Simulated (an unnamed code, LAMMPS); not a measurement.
## An extra electron or hole in amorphous 67HfO2-33GeO2 (mol %) (72 atoms)

Does an extra electron or hole in amorphous 67HfO2-33GeO2 (mol %) (72 atoms) stay spread out, or do the atoms trap it?

Main program and level: unnamed code; Kohn-Sham DFT, revPBE, PAW (set soft_1), plane waves.

### Step 1. The starting structure

The cell holds 72 atoms: 16 Hf, 8 Ge and 48 O. Cell: a = 10.070 Å, b = 10.070 Å, c = 10.070 Å, α = 90.0°, β = 90.0°, γ = 90.0°. 72 atoms (16 Zr, 8 Ge, 48 O) placed at random at 4.59 g/cm³, melted at 5000 K for 10 ps at fixed volume with the Morse and Coulomb pair potential with partial charges (Pedone, Malavasi, Menziani, Cormack and Segre, J. Phys. Chem. B 110, 11780 (2006)). Quenched from 5000 K to 300 K at 20 K/ps and fixed volume, held 10 ps at zero pressure, then minimised at fixed cell. Then Zr was replaced by Hf and the cell scaled by 1.008 (the potential has no terms for the new elements, so the cell is a start for a DFT relaxation).

What the set-up can't give: The quench rate of 20 K/ps is orders of magnitude faster than experiment, which tends to freeze in extra defects. The network of bonds at the start is that of the classical potential that made the cell, and needn't be the one that DFT or experiment would give. Sampling is at Γ alone, for a cell whose shortest periodic width is 10 Å. Spin–orbit coupling is left out, which matters for the levels of the heavy elements.

### Step 2. Single point at the start

The forces at the start show how far the geometry lies from a minimum of this functional.

Contents of input.yaml:

```yaml
crystal:
  lattice:
    - [10.06961, 0.0, 0.0]
    - [0.0, 10.06961, 0.0]
    - [0.0, 0.0, 10.06961]
  atoms:
    - { symbol: Hf, position: [0.8167, 0.84336, 0.28076] }
    - { symbol: Hf, position: [0.52174, 0.6252, 0.70535] }
    - { symbol: Hf, position: [0.7654, 0.3747, 0.72522] }
    - { symbol: Hf, position: [0.31459, 0.93533, 0.86467] }
    - { symbol: Hf, position: [0.48196, 0.336, 0.8941] }
    - { symbol: Hf, position: [0.84666, 0.22849, 0.38225] }
    - { symbol: Hf, position: [0.51917, 0.68171, 0.30542] }
    - { symbol: Hf, position: [0.46761, 0.12654, 0.63791] }
    - { symbol: Hf, position: [0.7671, 0.65247, 0.94311] }
    - { symbol: Hf, position: [0.1706, 0.78367, 0.21699] }
    - { symbol: Hf, position: [0.00905, 0.1446, 0.70285] }
    - { symbol: Hf, position: [0.46854, 0.27316, 0.29206] }
    - { symbol: Hf, position: [0.05428, 0.5097, 0.37255] }
    - { symbol: Hf, position: [0.19824, 0.14713, 0.3543] }
    - { symbol: Hf, position: [0.98457, 0.91934, 0.94626] }
    - { symbol: Hf, position: [0.70146, 0.45446, 0.19685] }
    - { symbol: Ge, position: [0.74396, 0.88835, 0.67373] }
    - { symbol: Ge, position: [0.01346, 0.64568, 0.72432] }
    - { symbol: Ge, position: [0.20994, 0.41783, 0.10529] }
    - { symbol: Ge, position: [0.23768, 0.43564, 0.66003] }
    - { symbol: Ge, position: [0.79539, 0.60756, 0.48926] }
    - { symbol: Ge, position: [0.19538, 0.89204, 0.56281] }
    - { symbol: Ge, position: [0.47046, 0.93978, 0.17182] }
    - { symbol: Ge, position: [0.91848, 0.26071, 0.03148] }
    - { symbol: O, position: [0.07141, 0.33292, 0.05701] }
    - { symbol: O, position: [0.15465, 0.28843, 0.67945] }
    - { symbol: O, position: [0.4028, 0.4457, 0.71169] }
    - { symbol: O, position: [0.84315, 0.4532, 0.36896] }
    - { symbol: O, position: [0.32762, 0.42747, 0.98886] }
    - { symbol: O, position: [0.13536, 0.98943, 0.2401] }
    - { symbol: O, position: [0.62002, 0.63016, 0.10564] }
    - { symbol: O, position: [0.12406, 0.0248, 0.83009] }
    - { symbol: O, position: [0.96106, 0.58349, 0.54854] }
    - { symbol: O, position: [0.40599, 0.07603, 0.25219] }
    - { symbol: O, position: [0.04744, 0.29138, 0.36521] }
    - { symbol: O, position: [0.27459, 0.30761, 0.22773] }
    - { symbol: O, position: [0.49834, 0.69459, 0.51051] }
    - { symbol: O, position: [0.81981, 0.27764, 0.17679] }
    - { symbol: O, position: [0.87703, 0.53547, 0.77972] }
    - { symbol: O, position: [0.88673, 0.26444, 0.85647] }
    - { symbol: O, position: [0.14763, 0.54518, 0.75442] }
    - { symbol: O, position: [0.8529, 0.02487, 0.36328] }
    - { symbol: O, position: [0.09913, 0.78956, 0.65628] }
    - { symbol: O, position: [0.72438, 0.65938, 0.33836] }
    - { symbol: O, position: [0.84426, 0.81764, 0.07482] }
    - { symbol: O, position: [0.87012, 0.98492, 0.74756] }
    - { symbol: O, position: [0.68772, 0.52219, 0.59464] }
    - { symbol: O, position: [0.98723, 0.7158, 0.30337] }
    - { symbol: O, position: [0.22709, 0.81142, 0.41859] }
    - { symbol: O, position: [0.32911, 0.96597, 0.64703] }
    - { symbol: O, position: [0.6008, 0.25511, 0.73705] }
    - { symbol: O, position: [0.79651, 0.78221, 0.54523] }
    - { symbol: O, position: [0.21703, 0.4859, 0.49667] }
    - { symbol: O, position: [0.36751, 0.20628, 0.4731] }
    - { symbol: O, position: [0.17008, 0.55988, 0.20146] }
    - { symbol: O, position: [0.11224, 0.04746, 0.52925] }
    - { symbol: O, position: [0.56006, 0.31456, 0.09576] }
    - { symbol: O, position: [0.6255, 0.49459, 0.85564] }
    - { symbol: O, position: [0.16913, 0.841, 0.01201] }
    - { symbol: O, position: [0.46346, 0.95846, 0.00674] }
    - { symbol: O, position: [0.94301, 0.74525, 0.85235] }
    - { symbol: O, position: [0.60865, 0.88074, 0.25707] }
    - { symbol: O, position: [0.39216, 0.75158, 0.80282] }
    - { symbol: O, position: [0.51903, 0.47498, 0.30266] }
    - { symbol: O, position: [0.3791, 0.79181, 0.20266] }
    - { symbol: O, position: [0.9319, 0.08985, 0.03763] }
    - { symbol: O, position: [0.84568, 0.50135, 0.05865] }
    - { symbol: O, position: [0.64226, 0.24362, 0.39134] }
    - { symbol: O, position: [0.61856, 0.9898, 0.62636] }
    - { symbol: O, position: [0.87003, 0.25342, 0.589] }
    - { symbol: O, position: [0.38821, 0.15349, 0.8323] }
    - { symbol: O, position: [0.67885, 0.76018, 0.78006] }
kpoints:
  mp_grid: { grid: [1, 1, 1] }
hamiltonian:
  xc: revpbe
  pseudopotentials: { kind: paw, paw: { folder: soft_1 } }
scf:
  occupations: { method: fixed }
output:
  forces: true
```

Launch:

```console
$ dft run input.yaml --threads 4 --pin off --max-ram 8192MiB --backend cpu --events-out ev --progress --plain --runs-dir out
```

Numbers of over 12 decimals in the logs are rounded to 6 here.

The program printed:

```text
[...]
Pseudopotentials: kind: paw
Pseudopotential: Hf, paw, valence charge 26, recommended cutoff 420 eV (normal), soft_1/Hf.paw
Pseudopotential: Ge, paw, valence charge 14, recommended cutoff 420 eV (normal), soft_1/Ge.paw
Pseudopotential: O, paw, valence charge 6, recommended cutoff 420 eV (normal), soft_1/O.paw
[...]
Crystal: 72 atoms, lattice volume = 1021.029 Å³
Basis set: ecut = 420 eV, 20005 PW (Γ), exchange–correlation on 144×144×144 points (8 copies of the dense FFT grid, shifted against one another)
Bands: 490, of which v1, the nominal top of the filled ones, is band 408 counted from 1 (407 counted from 0)
Symmetry: 1 space group operations
Space group: P1 (ITA 1), of the structure as read, at distance tolerance 1.0e-4 Å
k-points: 1
[...]
Initial density: superposition of atomic densities (chi_scale 0.1, normalization cell, long waves kept (reshape's long-wave potential 0.80 eV rms))
Initial wavefunctions: pseudopotential atomic-orbital guess
[...]
SCF iter   1: F=—  HF=-313507.804782 eV  |F-HF|=—  |Δ(HF+E_count)|=         —  Δρ=1.29e-1  dr2=4.96e2  ethr=3.10e-3  ⟨swp⟩=5.0  Hψ=1547  notcnv=0  defer=79
preconditioner: auto → Resta (q_TF=auto, 2.628 Å⁻¹)  ε∞=4.7  [insulator: Δε(μ)=0.055 eV  Ē_g=15.852 eV  n_scr=304 (ndim 8)  ℏωp=30.5 eV  f_vac=0.111  ε∞_Penn≈4.7]
[...]
SCF iter  16: F=—  HF=-313457.853749 eV  |F-HF|=—  |Δ(HF+E_count)|=   4.02e-7  Δρ=2.60e-6  dr2=1.01e-7  ethr=6.06e-11  ⟨swp⟩=2.0  Hψ=824  notcnv=0  defer=78
SCF iter  17: F=-313457.853750 eV  HF=-313457.853750 eV  |F-HF|=3.32e-8  |Δ(HF+E_count)|=   1.52e-7  Δρ=1.30e-6  dr2=2.20e-8  ethr=1.23e-11  ⟨swp⟩=4.0  Hψ=1619  notcnv=0
SCF 1 converged in 17 iterations: F = -313457.853750 eV  dr2 = 2.20e-8
[...]
SCF converged after 17 iterations
Free energy (F): -313457.853750 eV
Harris-Foulkes:  -313457.853750 eV  (|F-HF|=3.32e-8)
Internal energy: -313457.853750 eV  (E = F + TS)
E sigma→0 (E₀):  -313457.853750 eV
Fermi energy:    8.151251 eV
--- Per-component energies (eV) ---
[...]
Σ components = -313457.853750   (vs F -313457.853750, Δ=0.00e0)
--- Forces (eV/Å), atoms counted from 1 ---
  atom   1  Hf     1.05218906     1.21565277    -0.43039509
  atom   2  Hf    -1.44502005     2.34310710    -1.01592205
  atom   3  Hf     0.71713444     0.45857808    -0.15017850
  atom   4  Hf     0.70936191    -1.48083251     0.61338695
[...]
atom  72  O     -0.70979231    -0.60037902     0.64808873
  max |Σ_I F_I| component: 5.49e-5 eV/Å
```

It took 24 s on 4 threads of Arm Neoverse V2, shared host; peak memory 1.7 GiB; 81 s of CPU time.

Reading the cycles: dr2 is the Hartree energy of the density residual (eV), the measure of convergence; HF is the Harris–Foulkes estimate of the energy, which meets the free energy F at convergence.

The r.m.s. force at the start is 0.88 eV/Å.

### Step 3. Relaxation

With the cell held, the atoms are moved downhill towards a nearby minimum.

Contents of input.yaml:

```yaml
crystal:
  lattice:
    - [10.06961, 0.0, 0.0]
    - [0.0, 10.06961, 0.0]
    - [0.0, 0.0, 10.06961]
  atoms:
    [... the 72 atom lines of step 2 ...]
kpoints:
  mp_grid: { grid: [1, 1, 1] }
hamiltonian:
  xc: revpbe
  pseudopotentials: { kind: paw, paw: { folder: soft_1 } }
scf:
  occupations: { method: fixed }
output:
  forces: true
relax:
  f_tol: 0.05
  max_steps: 120
```

The program printed:

```text
[...]
Crystal: 72 atoms, lattice volume = 1021.029 Å³
Basis set: ecut = 420 eV, 20005 PW (Γ), exchange–correlation on 144×144×144 points (8 copies of the dense FFT grid, shifted against one another)
Bands: 490, of which v1, the nominal top of the filled ones, is band 408 counted from 1 (407 counted from 0)
Symmetry: 1 space group operations
[...]
k-points: 1
[...]
SCF iter   1: F=—  HF=-313507.804787 eV  |F-HF|=—  |Δ(HF+E_count)|=         —  Δρ=1.29e-1  dr2=4.96e2  ethr=3.10e-3  ⟨swp⟩=5.0  Hψ=1547  notcnv=0  defer=79
[...]
SCF iter  12: F=—  HF=-313457.853714 eV  |F-HF|=—  |Δ(HF+E_count)|=   1.41e-4  Δρ=6.82e-5  dr2=4.68e-5  ethr=7.66e-9  ⟨swp⟩=4.0  Hψ=1638  notcnv=0
SCF iter  13: F=-313457.853740 eV  HF=-313457.853746 eV  |F-HF|=5.63e-6  |Δ(HF+E_count)|=   3.18e-5  Δρ=3.89e-5  dr2=1.38e-5  ethr=5.73e-9  ⟨swp⟩=3.0  Hψ=1659  notcnv=0
SCF 1 converged in 13 iterations: F = -313457.853740 eV  dr2 = 1.38e-5
[...]
relax step   1: F+E_penalty+E_count = -313457.85374032 eV  Δ(F+E_penalty+E_count) = +0.000e0 eV  max|allowed force component| = 2.766e0 eV/Å  Δτ_max = 0.0000 Å  (13 SCF iters, dr2 threshold 6.25e-5 eV, accepted)
[...]
relax step   2: F+E_penalty+E_count = -313460.47525514 eV  Δ(F+E_penalty+E_count) = -2.622e0 eV  max|allowed force component| = 1.093e0 eV/Å  Δτ_max = 0.1955 Å  (8 SCF iters, dr2 threshold 1.00e-4 eV, accepted)
[...]
relax step   3: F+E_penalty+E_count = -313461.19614960 eV  Δ(F+E_penalty+E_count) = -7.209e-1 eV  max|allowed force component| = 6.046e-1 eV/Å  Δτ_max = 0.0892 Å  (7 SCF iters, dr2 threshold 7.46e-5 eV, accepted)
relax step   4: F+E_penalty+E_count = -313461.72581307 eV  Δ(F+E_penalty+E_count) = -5.297e-1 eV  max|allowed force component| = 3.063e-1 eV/Å  Δτ_max = 0.2000 Å  (8 SCF iters, dr2 threshold 5.70e-5 eV, accepted)
relax step   5: F+E_penalty+E_count = -313461.88969772 eV  Δ(F+E_penalty+E_count) = -1.639e-1 eV  max|allowed force component| = 3.791e-1 eV/Å  Δτ_max = 0.2000 Å  (8 SCF iters, dr2 threshold 2.41e-5 eV, accepted)
relax step   6: F+E_penalty+E_count = -313461.97453481 eV  Δ(F+E_penalty+E_count) = -8.484e-2 eV  max|allowed force component| = 5.647e-1 eV/Å  Δτ_max = 0.2000 Å  (8 SCF iters, dr2 threshold 3.69e-5 eV, accepted)
relax step   7: F+E_penalty+E_count = -313462.04303580 eV  Δ(F+E_penalty+E_count) = -6.850e-2 eV  max|allowed force component| = 3.570e-1 eV/Å  Δτ_max = 0.0483 Å  (5 SCF iters, dr2 threshold 1.00e-4 eV, accepted)
relax step   8: F+E_penalty+E_count = -313462.13015049 eV  Δ(F+E_penalty+E_count) = -8.711e-2 eV  max|allowed force component| = 2.158e-1 eV/Å  Δτ_max = 0.2000 Å  (8 SCF iters, dr2 threshold 5.10e-5 eV, accepted)
relax step   9: F+E_penalty+E_count = -313462.20163090 eV  Δ(F+E_penalty+E_count) = -7.148e-2 eV  max|allowed force component| = 1.954e-1 eV/Å  Δτ_max = 0.2000 Å  (7 SCF iters, dr2 threshold 1.70e-5 eV, accepted)
relax step  10: F+E_penalty+E_count = -313462.23470931 eV  Δ(F+E_penalty+E_count) = -3.308e-2 eV  max|allowed force component| = 2.435e-1 eV/Å  Δτ_max = 0.2000 Å  (7 SCF iters, dr2 threshold 1.40e-5 eV, accepted)
relax step  11: F+E_penalty+E_count = -313462.24426647 eV  Δ(F+E_penalty+E_count) = -9.557e-3 eV  max|allowed force component| = 3.272e-1 eV/Å  Δτ_max = 0.2000 Å  (7 SCF iters, dr2 threshold 4.87e-5 eV, accepted)
relax step  12: F+E_penalty+E_count = -313462.26757996 eV  Δ(F+E_penalty+E_count) = -2.331e-2 eV  max|allowed force component| = 9.590e-2 eV/Å  Δτ_max = 0.1148 Å  (6 SCF iters, dr2 threshold 1.00e-4 eV, accepted)
[...]
relax step  13: F+E_penalty+E_count = -313462.27536967 eV  Δ(F+E_penalty+E_count) = -7.790e-3 eV  max|allowed force component| = 2.989e-2 eV/Å  Δτ_max = 0.0438 Å  (9 SCF iters, accepted)
SCF converged after 9 iterations
Free energy (F): -313462.275370 eV
[...]
Internal energy: -313462.275370 eV  (E = F + TS)
E sigma→0 (E₀):  -313462.275370 eV
Fermi energy:    7.812243 eV
[...]
Σ components = -313462.275370   (vs F -313462.275370, Δ=0.00e0)
--- Forces (eV/Å), atoms counted from 1 ---
  atom   1  Hf     0.00654800     0.00952649     0.00890084
  atom   2  Hf    -0.00530728     0.02988812    -0.02000854
  atom   3  Hf     0.00361835    -0.00580517     0.00670541
  atom   4  Hf    -0.00059999    -0.01066091    -0.00429384
[...]
atom  72  O     -0.00791578     0.00089458     0.00198911
  max |Σ_I F_I| component: 5.52e-5 eV/Å
--- Relaxed structure (13 steps of the walk, 13 accepted, 0 SCFs on fresh bases) ---
  F+E_penalty+E_count = -313462.27536967 eV   max|allowed force component| = 2.989e-2 eV/Å
  atoms:
    - { symbol: Hf, position: [0.791226, 0.835019, 0.232660] }
    - { symbol: Hf, position: [0.506525, 0.629917, 0.714975] }
    - { symbol: Hf, position: [0.771095, 0.367879, 0.699980] }
    - { symbol: Hf, position: [0.283546, 0.895057, 0.868257] }
[...]
- { symbol: O, position: [0.661754, 0.758981, 0.793072] }
```

Run time: 2.4 min. Hardware: 4 threads; peak memory 1.7 GiB; 9.1 min of CPU time.

The relaxation converged after 13 steps, 4.42 eV below its start, with a largest force component of 0.030 eV/Å.

[end of part 1 of 4]

[Logs are printed without paths, hosts, clocks, repeated set-up lines and the standing remarks that a program may print on its own settings, such as how far it seeks lower states.]

[Hosts, paths, dates, database ids (printed as entryN), source tags and the programs' standing remarks are cut or masked in the printed files.]
